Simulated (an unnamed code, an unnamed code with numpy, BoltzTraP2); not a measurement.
# Strain and the band edges of LuF3, part 2 of 2

Aim: how do the band edges of LuF3 move and split under small strains? The cell was relaxed beforehand at this level; its volume lies 0.8 % under that of the starting entry.

unnamed code; DFT LDA, scalar-relativistic, plane waves, PAW.

So far. Step 5 (Strained cell: uniform, -0.5 %): The pressure is 1.61 GPa.

## 9. Strained cell: along z, -0.5 %

The same strain reversed: the difference of the two runs gives the linear term.

The cell differs from the one that the last finished run ended in (c 4.232 → 4.190 Å).

Input file input.yaml:

```yaml
crystal:
  lattice:
    - [3.7986809333, 0.0, 0.0]
    - [-1.8993404666, 3.2897541891, 0.0]
    - [0.0, 0.0, 4.1898339301]
  atoms:
    - { symbol: Lu, position: [0.0, 0.0, 0.5] }
    - { symbol: F, position: [0.3333333333, 0.6666666667, 0.6124557621] }
    - { symbol: F, position: [0.6666666667, 0.3333333333, 0.3875442379] }
    - { symbol: F, position: [0.0, 0.0, 0.0] }
kpoints:
  mp_grid: { grid: [6, 6, 4] }
hamiltonian:
  xc: lda
scf:
  occupations: { method: gaussian, width: 0.01 }
  n_extra_bands: 7
output:
  forces: true
  stress: true
  eigenvalues: true
  eigenstates: { kpoints: [[0.0, 0.0, 0.0], [0.333333333, 0.333333333, 0.0]] }
  write_potential: true
  volumetric_format: npy
relax:
  adjacent_minimum: "off"
  f_tol: 0.002
  max_steps: 30
```

The run is started by

```bash
$ dft run input.yaml --threads 2 --pin off --max-ram 5120MiB --backend cpu --events-out ev --progress --plain --runs-dir out
```

Numbers of over 12 decimals in the logs are rounded to 6 here.

What it wrote:

```text
[...]
Crystal: 4 atoms, lattice volume = 52.359 Å³
Basis set: ecut = 420 eV, 1011 PW (Γ)
Bands: 30, of which v1, the nominal top of the filled ones, is band 23 counted from 1 (22 counted from 0)
Symmetry: 12 space group operations
[...]
k-points: 24 of 144
[...]
k-point 23: bands = [... 19 lower, 5.2529, 5.3320, 5.3320, 5.8528, 14.4279, 14.4279, 15.7701, 15.7701, ... 3 higher]
--- Relaxed structure (3 steps of the walk, 3 accepted, 0 SCFs on fresh bases) ---
  F+E_penalty+E_count = -16882.06387121 eV   max|allowed force component| = 2.121e-5 eV/Å
  atoms:
    - { symbol: Lu, position: [0, 0, 0.5] }
    - { symbol: F, position: [0.333333, 0.666667, 0.613030] }
    - { symbol: F, position: [0.666667, 0.333333, 0.386970] }
    - { symbol: F, position: [0, 0, 0.0] }
[key lines of the parts left out:]
SCF converged after 4 iterations
Free energy (F): -16882.063871 eV
Fermi energy:    9.347268 eV
P = ⅓ Tr σ = 0.6809 GPa (6.809 kbar)
```

The job ended after 4 s (2 threads of Arm Neoverse V2, shared host; peak memory 0.33 GiB).

From the run's Fermi level; bands 1 to 23 are filled. Levels at the listed points:

```
    k1      k2  k3  band 21 (eV)  band 22 (eV)  band 23 (eV)  band 24 (eV)  band 25 (eV)  band 26 (eV)
     0       0   0        -3.609        -3.609        -3.382         3.215         4.464         4.464
0.3333  0.3333   0        -3.757        -3.757        -3.215         4.233         4.233         5.891
```

## 10. Deformation potentials

Levels of different cells share no zero. Differences between bands need none; single edges are taken against the potential at the nuclei and a deep semicore band.

This step: DFT LDA, scalar-relativistic, plane waves, PAW (unnamed code with numpy post-processing).

Numbers from this step:

```
modulus for uniform scaling (Voigt)     : 104.4 GPa
conduction volume potential             : -0.455 eV, from the deepest semicore band
valence volume potential                : -0.131 eV, from the deepest semicore band
longitudinal constants                  : 191.5, 191.5, 353.9 GPa, along x, y and z of the run's Cartesian frame, ions relaxed
effective acoustic potentials           : 2.32, 0.24 eV, electrons and holes, as the scattering model takes them: the volume part, with a shear part where a uniaxial potential or b and d were obtained; below cubic symmetry the r.m.s. over the strain directions that were run, each counted once
bulk modulus                            : 100.1 GPa
volume deformation potential of the gap : -0.325 eV, dE_gap/dlnV
pressure coefficient of the gap         : 8.2 meV/GPa
```

Central differences at +-0.005; hydro per unit volume strain; mean over a degenerate set; potential at the nuclei: smooth potential under a Gaussian of 0.2 Å, mean over atoms; neither reference gives absolute potentials. Deformation, by row:

```
strain        band  point  kx (Å⁻¹)  ky (Å⁻¹)  kz (Å⁻¹)  dE/d(strain), from the electrostatic potential at the nuclei (eV)  the same from the deepest semicore band (eV)  lowest branch less the mean (eV)  highest branch less the mean (eV)
 hydro  conduction      Γ         0         0         0                                                             -3.932                                        -0.455                                 -                                  -
 hydro     valence      K    -1.103         0         0                                                             -3.607                                        -0.131                                 -                                  -
    xx  conduction      Γ         0         0         0                                                             -4.714                                        -1.988                                 -                                  -
    xx     valence      K    -1.103         0         0                                                             -2.765                                        -0.038                                 -                                  -
    zz  conduction      Γ         0         0         0                                                             -2.362                                         2.611                                 -                                  -
    zz     valence      K    -1.103         0         0                                                             -5.309                                        -0.335                                 -                                  -
```

One per cent more volume, by uniform scaling, moves the gap of 6.44 eV by -3 meV.

## 11. What came out

- modulus for uniform scaling (Voigt): 104.4 GPa
- conduction volume potential: -0.455 eV, from the deepest semicore band
- valence volume potential: -0.131 eV, from the deepest semicore band
- longitudinal constants: 191.5, 191.5, 353.9 GPa, along x, y and z of the run's Cartesian frame, ions relaxed
- effective acoustic potentials: 2.32, 0.24 eV, electrons and holes, as the scattering model takes them: the volume part, with a shear part where a uniaxial potential or b and d were obtained; below cubic symmetry the r.m.s. over the strain directions that were run, each counted once
- bulk modulus: 100.1 GPa
- volume deformation potential of the gap: -0.325 eV, dE_gap/dlnV
- pressure coefficient of the gap: 8.2 meV/GPa

**Reading.** The gap changes by -0.33 eV per unit of uniform volume strain, and by 8 meV per GPa of hydrostatic pressure. Uniform shrinking of the cell opens the gap. Pressure strains the axes unevenly, so the pressure coefficient follows from the strain along each axis and is not the volume potential over the bulk modulus. Differences between bands need no reference. Shifts of a single edge depend on the reference, and neither one used here is absolute. Spin–orbit coupling is left out, which can shift and split bands of the heavier elements. Heavy hole masses rest on level differences of a few meV, which the changing plane-wave count disturbs at this cutoff; they can be off by a quarter. Below cubic symmetry pressure strains the axes unequally, so the pressure coefficient is built from the potentials along the axes and differs from −a/B.

[Launcher and loader lines and one remark on files are left out of these logs.]

[Logs are printed without paths, hosts, clocks, repeated set-up lines and the standing remarks that a program may print on its own settings, such as how far it seeks lower states.]

[Hosts, paths, dates, database ids (printed as entryN), source tags and the programs' standing remarks are cut or masked in the printed files.]
